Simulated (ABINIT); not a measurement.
## Quasiparticle gap of SiC (F-43m) in ABINIT

Aim: the G0W0 gap of SiC (F-43m) on PBE, step by step.

Calculated with ABINIT 10.8.3; PBE and many-body steps on it, plane waves.

**Experimental background.**

- Gap 2.4 eV: Tauc optical (indirect) gap of annealed polycrystalline 3C-SiC; UV-VIS spectroscopic ellipsometry, Tauc analysis; film (CVD ultrathin polycrystalline film, annealed, about 5 nm grains) (“On-Demand CMOS-Compatible Fabrication of Ultrathin Self-Aligned SiC Nanowire Arrays”, 2018, pmc:6267454).

- Gap 2.39 eV: band gap at cryogenic temperature; bulk crystal (literature value) (quoted in “Silicon carbide diodes for neutron detection”, 2020, arxiv:2009.14696).

### 1. The starting structure

It takes space group F-43m (No. 216, cubic). The conventional cell has a = 4.358 Å, b = 4.358 Å, c = 4.358 Å, α = 90.00°, β = 90.00°, γ = 90.00°. Nearest to Si lie 4 C at 1.89 Å. C has 4 Si at 1.89 Å nearest. Farther neighbours are not listed.

Structure file:

```cif
data_structure
_symmetry_space_group_name_H-M 'F-43m'
_symmetry_Int_Tables_number 216
_cell_length_a 4.3580
_cell_length_b 4.3580
_cell_length_c 4.3580
_cell_angle_alpha 90.000
_cell_angle_beta 90.000
_cell_angle_gamma 90.000
_cell_volume 82.77
loop_
_atom_site_label
_atom_site_type_symbol
_atom_site_symmetry_multiplicity
_atom_site_Wyckoff_symbol
_atom_site_fract_x
_atom_site_fract_y
_atom_site_fract_z
_atom_site_occupancy
Si1 Si 4 a 0.00000 0.00000 0.00000 1
C1 C 4 d 0.25000 0.25000 0.75000 1
```

The cell and positions come from the Crystallography Open Database and are kept as given unless a step says otherwise.

### 2. Ground state

This step: ABINIT 10.8.3; DFT, PBE, plane waves, norm-conserving pseudopotentials.

The ground-state density comes first.

run.abi

```
acell 3*1.0 Angstrom
rprim 
  -0.000000000000 2.179000000000 2.179000000000
  2.179000000000 -0.000000000000 2.179000000000
  2.179000000000 2.179000000000 -0.000000000000
ntypat 2
znucl 14 6
natom 2
typat 1 2
xred 
  0.000000000000 0.000000000000 0.000000000000
  0.250000000000 0.250000000000 0.250000000000
pp_dirpath "pseudos"
pseudos "Si.upf, C.upf"
ecut 37
ngkpt 8 8 8
nshiftk 1
shiftk 0 0 0
kptopt 1
chksymbreak 0
nband 9
occopt 1
tolvrs 1e-10
nstep 60
prtwf 0
indata_prefix "in"
outdata_prefix "out"
tmpdata_prefix "tmp"
```

Launch:

```bash
$ OMP_NUM_THREADS=1 mpirun -n 4 abinit run.abi > log
```

Numbers of over 12 decimals in the logs are rounded to 6 here.

The program printed:

```text
.Version 10.8.3 of ABINIT. v10.8.2 released Aug 2026.

 Symmetries : space group F-4 3 m (#216); Bravais cF (face-center cubic)
================================================================================
 Values of the parameters that define the memory need of the present run
     intxc =       0    ionmov =       0      iscf =       7    lmnmax =       6
     lnmax =       6     mgfft =      32  mpssoang =       3    mqgrid =    3001
     natom =       2  nloc_mem =       1    nspden =       1   nspinor =       1
    nsppol =       1      nsym =      24    n1xccc =    2501    ntypat =       2
    occopt =       1   xclevel =       2
-    mband =           9        mffmem =           1         mkmem =           8
       mpw =        1514          nfft =       32768          nkpt =          29
================================================================================
  Rough estimation (10% accuracy) of disk space for files :
================================================================================

--------------------------------------------------------------------------------
------------- Echo of variables that govern the present computation ------------
--------------------------------------------------------------------------------
 -outvars: echo values of preprocessed input variables --------
            acell      1.8897261259E+00  1.8897261259E+00  1.8897261259E+00 Bohr

      chksymbreak           0
             ecut      3.70000000E+01 Hartree
-          fftalg         312

              ixc     -101130
              kpt      0.00000000E+00  0.00000000E+00  0.00000000E+00
                       1.25000000E-01  0.00000000E+00  0.00000000E+00
                       2.50000000E-01  0.00000000E+00  0.00000000E+00
                       3.75000000E-01  0.00000000E+00  0.00000000E+00
                       5.00000000E-01  0.00000000E+00  0.00000000E+00
                       1.25000000E-01  1.25000000E-01  0.00000000E+00
                       2.50000000E-01  1.25000000E-01  0.00000000E+00
                       3.75000000E-01  1.25000000E-01  0.00000000E+00
                       5.00000000E-01  1.25000000E-01  0.00000000E+00
   [... 18 further rows ...]
                      -3.75000000E-01  5.00000000E-01  1.25000000E-01
                      -2.50000000E-01  5.00000000E-01  2.50000000E-01
         kptrlatt        8    0    0      0    8    0      0    0    8
          kptrlen      4.65866071E+01
P           mkmem           8
            natom           2
            nband           9
            ngfft          32      32      32
             nkpt          29
            nstep          60
             nsym          24
           ntypat           2
              occ      2.000000  2.000000  2.000000  2.000000  0.000000  0.000000
[...]
prtwf           0
            rprim     -0.0000000000E+00  2.1790000000E+00  2.1790000000E+00
[...]
spgroup         216

           tolvrs      1.00000000E-10

             xred      0.0000000000E+00  0.0000000000E+00  0.0000000000E+00
[...]
znucl       14.00000    6.00000

================================================================================

 chkinp: Checking input parameters for consistency.

================================================================================
== DATASET  1 ==================================================================
-   mpi_nproc: 4, omp_nthreads: 1 (-1 if OMP is not activated)

--- !DatasetInfo
iteration_state: {dtset: 1, }
dimensions: {natom: 2, nkpt: 29, mband: 9, nsppol: 1, nspinor: 1, nspden: 1, mpw: 1514, }
cutoff_energies: {ecut:  37.0, pawecutdg:  -1.0, }
electrons: {nelect:   8.00000000E+00, charge:   0.00000000E+00, occopt:   1.00000000E+00, tsmear:   1.00000000E-02, }

 Real(R)+Recip(G) space primitive vectors, cartesian coordinates (Bohr,Bohr^-1):
 R(1)=  0.0000000  4.1177132  4.1177132  G(1)= -0.1214266  0.1214266  0.1214266
 R(2)=  4.1177132  0.0000000  4.1177132  G(2)=  0.1214266 -0.1214266  0.1214266
 R(3)=  4.1177132  4.1177132  0.0000000  G(3)=  0.1214266  0.1214266 -0.1214266
 Unit cell volume ucvol=  1.3963629E+02 bohr^3
 Angles (23,13,12)=  6.00000000E+01  6.00000000E+01  6.00000000E+01 degrees

 getcut: wavevector=  0.0000  0.0000  0.0000  ngfft=  32  32  32
         ecut(hartree)=     37.000   => boxcut(ratio)=   2.00684

--- Pseudopotential description ------------------------------------------------
- Si Generated using ONCVPSP code by D. R. Hamann
- 14.00000   4.00000  171031                  znucl, zion, pspdat
12 -101130 2 -1 1510                          pspcod,pspxc,lmax,lloc,mmax
     nproj     2     2     2
  pspatm : epsatm=    9.34321561
         --- l  ekb(1:nproj) -->
[...]
pspatm: atomic psp has been read  and splines computed

- C Generated using ONCVPSP code by D. R. Hamann
-  6.00000   4.00000  171031                  znucl, zion, pspdat
12 -101130 1 -1 1248                          pspcod,pspxc,lmax,lloc,mmax
     nproj     2     2     0
  pspatm : epsatm=    4.31346680
         --- l  ekb(1:nproj) -->
[...]
1   -4.199961   -0.877517
 pspatm: atomic psp has been read  and splines computed

   1.09253459E+02                                ecore*ucvol(ha*bohr**3)
--------------------------------------------------------------------------------

_setup2: Arith. and geom. avg. npw (full set) are    1500.803    1500.779

================================================================================

--- !BeginCycle
iteration_state: {dtset: 1, }
solver: {iscf: 7, nstep: 60, nline: 4, wfoptalg: 0, }
tolerances: {tolvrs: 1.00E-10, }

     iter   Etot(hartree)      deltaE(h)  residm     vres2
 ETOT  1  -10.168909568532    -1.017E+01 1.492E-01 3.560E+02
 ETOT  2  -10.231491617092    -6.258E-02 4.611E-03 1.493E+02
 ETOT  3  -10.269767516249    -3.828E-02 1.428E-01 1.358E-01
 ETOT  4  -10.269786963279    -1.945E-05 4.462E-02 3.686E-03
 ETOT  5  -10.269787210627    -2.473E-07 7.191E-05 1.612E-04
 ETOT  6  -10.269787226935    -1.631E-08 1.202E-03 9.974E-07
 ETOT  7  -10.269787227057    -1.217E-10 5.882E-03 9.720E-09
 ETOT  8  -10.269787227058    -9.184E-13 2.099E-03 2.203E-10
 ETOT  9  -10.269787227058    -6.217E-14 3.861E-03 3.480E-12

 At SCF step    9       vres2   =  3.48E-12 < tolvrs=  1.00E-10 =>converged.

 Cartesian components of stress tensor (hartree/bohr^3)
  sigma(1 1)= -1.01662560E-04  sigma(3 2)=  0.00000000E+00
  sigma(2 2)= -1.01662560E-04  sigma(3 1)=  0.00000000E+00
  sigma(3 3)= -1.01662560E-04  sigma(2 1)=  0.00000000E+00

--- !ResultsGS
iteration_state: {dtset: 1, }
comment   : Summary of ground state results
lattice_vectors:
- [ -0.0000000,   4.1177132,   4.1177132, ]
- [  4.1177132,  -0.0000000,   4.1177132, ]
- [  4.1177132,   4.1177132,  -0.0000000, ]
lattice_lengths: [   5.82333,    5.82333,    5.82333, ]
lattice_angles: [ 60.000,  60.000,  60.000, ] # degrees, (23, 13, 12)
lattice_volume:   1.3963629E+02
convergence: {deltae: -6.217E-14, res2:  3.480E-12, residm:  3.861E-03, diffor: null, }
etotal    :  -1.02697872E+01
entropy   :   0.00000000E+00
fermie    :   2.51183540E-01
cartesian_stress_tensor: # hartree/bohr^3
- [ -1.01662560E-04,   0.00000000E+00,   0.00000000E+00, ]
- [  0.00000000E+00,  -1.01662560E-04,   0.00000000E+00, ]
- [  0.00000000E+00,   0.00000000E+00,  -1.01662560E-04, ]
pressure_GPa:   2.9910E+00
xred      :
- [  0.0000E+00,   0.0000E+00,   0.0000E+00, Si]
- [  2.5000E-01,   2.5000E-01,   2.5000E-01,  C]
cartesian_forces: # hartree/bohr
- [ -5.74732281E-31,  -5.74732281E-31,   1.72419684E-30, ]
- [  5.74732281E-31,   5.74732281E-31,  -1.72419684E-30, ]
force_length_stats: {min:   1.90617133E-30, max:   1.90617133E-30, mean:   1.90617133E-30, }

 Integrated electronic density in atomic spheres:
 ------------------------------------------------
 Atom  Sphere_radius  Integrated_density
    1        2.00000          1.92719290
    2        2.00000          4.23371404
================================================================================

 ----iterations are completed or convergence reached----

 Mean square residual over all n,k,spin=   14.795E-06; max=  38.608E-04
 reduced coordinates (array xred) for    2 atoms
       0.000000000000      0.000000000000      0.000000000000
       0.250000000000      0.250000000000      0.250000000000
 rms dE/dt=  5.9963E-30; max dE/dt=  8.4145E-30; dE/dt below (all hartree)
    1      -0.000000000000     -0.000000000000      0.000000000000
    2       0.000000000000      0.000000000000     -0.000000000000

 cartesian coordinates (angstrom) at end:
    1      0.000000     0.000000     0.000000
    2      1.089500     1.089500     1.089500

 cartesian forces (hartree/bohr) at end:
    1     -0.000000    -0.000000     0.000000
    2      0.000000     0.000000    -0.000000
 frms,max,avg= 1.1005285E-30 1.7241968E-30   0.000E+00  0.000E+00  0.000E+00 h/b

 cartesian forces (eV/Angstrom) at end:
    1     -0.000000    -0.000000     0.000000
    2      0.000000     0.000000    -0.000000
 frms,max,avg= 5.6591452E-29 8.8661766E-29   0.000E+00  0.000E+00  0.000E+00 e/A
 length scales=  1.889726125908  1.889726125908  1.889726125908 bohr
              =  1.000000000000  1.000000000000  1.000000000000 angstroms
 prteigrs : about to open file out_EIG
 Fermi (or HOMO) energy (hartree) =   0.25118   Average Vxc (hartree)=  -0.41495
 Eigenvalues (hartree) for nkpt=  29  k points:
 kpt#   1, nband=  9, wtk=  0.00195, kpt=  0.0000  0.0000  0.0000 (reduced coord)
  -0.31511    0.25118    0.25118    0.25118    0.47989    0.51987    0.51987    0.51987
   0.78510
 prteigrs : prtvol=0 or 1, do not print more k-points.

--- !EnergyTerms
iteration_state     : {dtset: 1, }
comment             : Components of total free energy in Hartree
kinetic             :  5.89032805913901E+00
hartree             :  1.16700143504615E+00
xc                  : -3.77898474893224E+00
Ewald energy        : -1.04656108775139E+01
psp_core            :  7.82414532507906E-01
local_psp           : -4.12559242220303E+00
non_local_psp       :  2.60656794897942E-01
total_energy        : -1.02697872270581E+01
total_energy_eV     : -2.79455146899521E+02
band_energy         :  2.75566795094544E-01

 Cartesian components of stress tensor (hartree/bohr^3)
  sigma(1 1)= -1.01662560E-04  sigma(3 2)=  0.00000000E+00
  sigma(2 2)= -1.01662560E-04  sigma(3 1)=  0.00000000E+00
  sigma(3 3)= -1.01662560E-04  sigma(2 1)=  0.00000000E+00

-Cartesian components of stress tensor (GPa)         [Pressure=  2.9910E+00 GPa]
- sigma(1 1)= -2.99101576E+00  sigma(3 2)=  0.00000000E+00
- sigma(2 2)= -2.99101576E+00  sigma(3 1)=  0.00000000E+00
- sigma(3 3)= -2.99101576E+00  sigma(2 1)=  0.00000000E+00

== END DATASET(S) ==============================================================
================================================================================

 -outvars: echo values of variables after computation  --------
           etotal     -1.0269787227E+01
            nband           9
             nkpt          29
          spgroup         216
 [... the other variables as echoed above ...]

 Calculation completed.
```

Elapsed: 4.2 s, on 4 MPI ranks of Arm Neoverse V1, shared host; peak memory 0.26 GiB.

Numbers from this step:

- total energy: -279.4551 eV
- gap: 1.361 eV
- k of the valence top: 0, 0, 0
- k of the conduction bottom: 0.5, 0.5, 0
- least direct gap: 4.553 eV
- pressure: 2.991 GPa

The gap is indirect, with the least direct gap 3.19 eV higher.

The cutoff was set for levels, not for stress, so the pressure can be off by some GPa.

[end of part 1 of 3]

[Paths, hosts, dates, memory and timing lines, banners, echoed tables and standing remarks are left out of the program output.]

[Logs are printed without paths, hosts, clocks, repeated set-up lines and the standing remarks that a program may print on its own settings, such as how far it seeks lower states.]

[Runs of the session that timed out or met a known fault of the program may be left out.]

[Hosts, paths, dates, database ids (printed as entryN), source tags and the programs' standing remarks are cut or masked in the printed files.]

[G0W0 gaps are taken among the corrected bands and points alone; a level outside them can change the order at an edge.]

[Where the unnamed code stands beside ABINIT at settings called matched, ABINIT's density can come from a denser mesh and the files from another edition; pairs whose starting gaps differed by over 0.03 eV were left out, so agreement reads better than it is.]
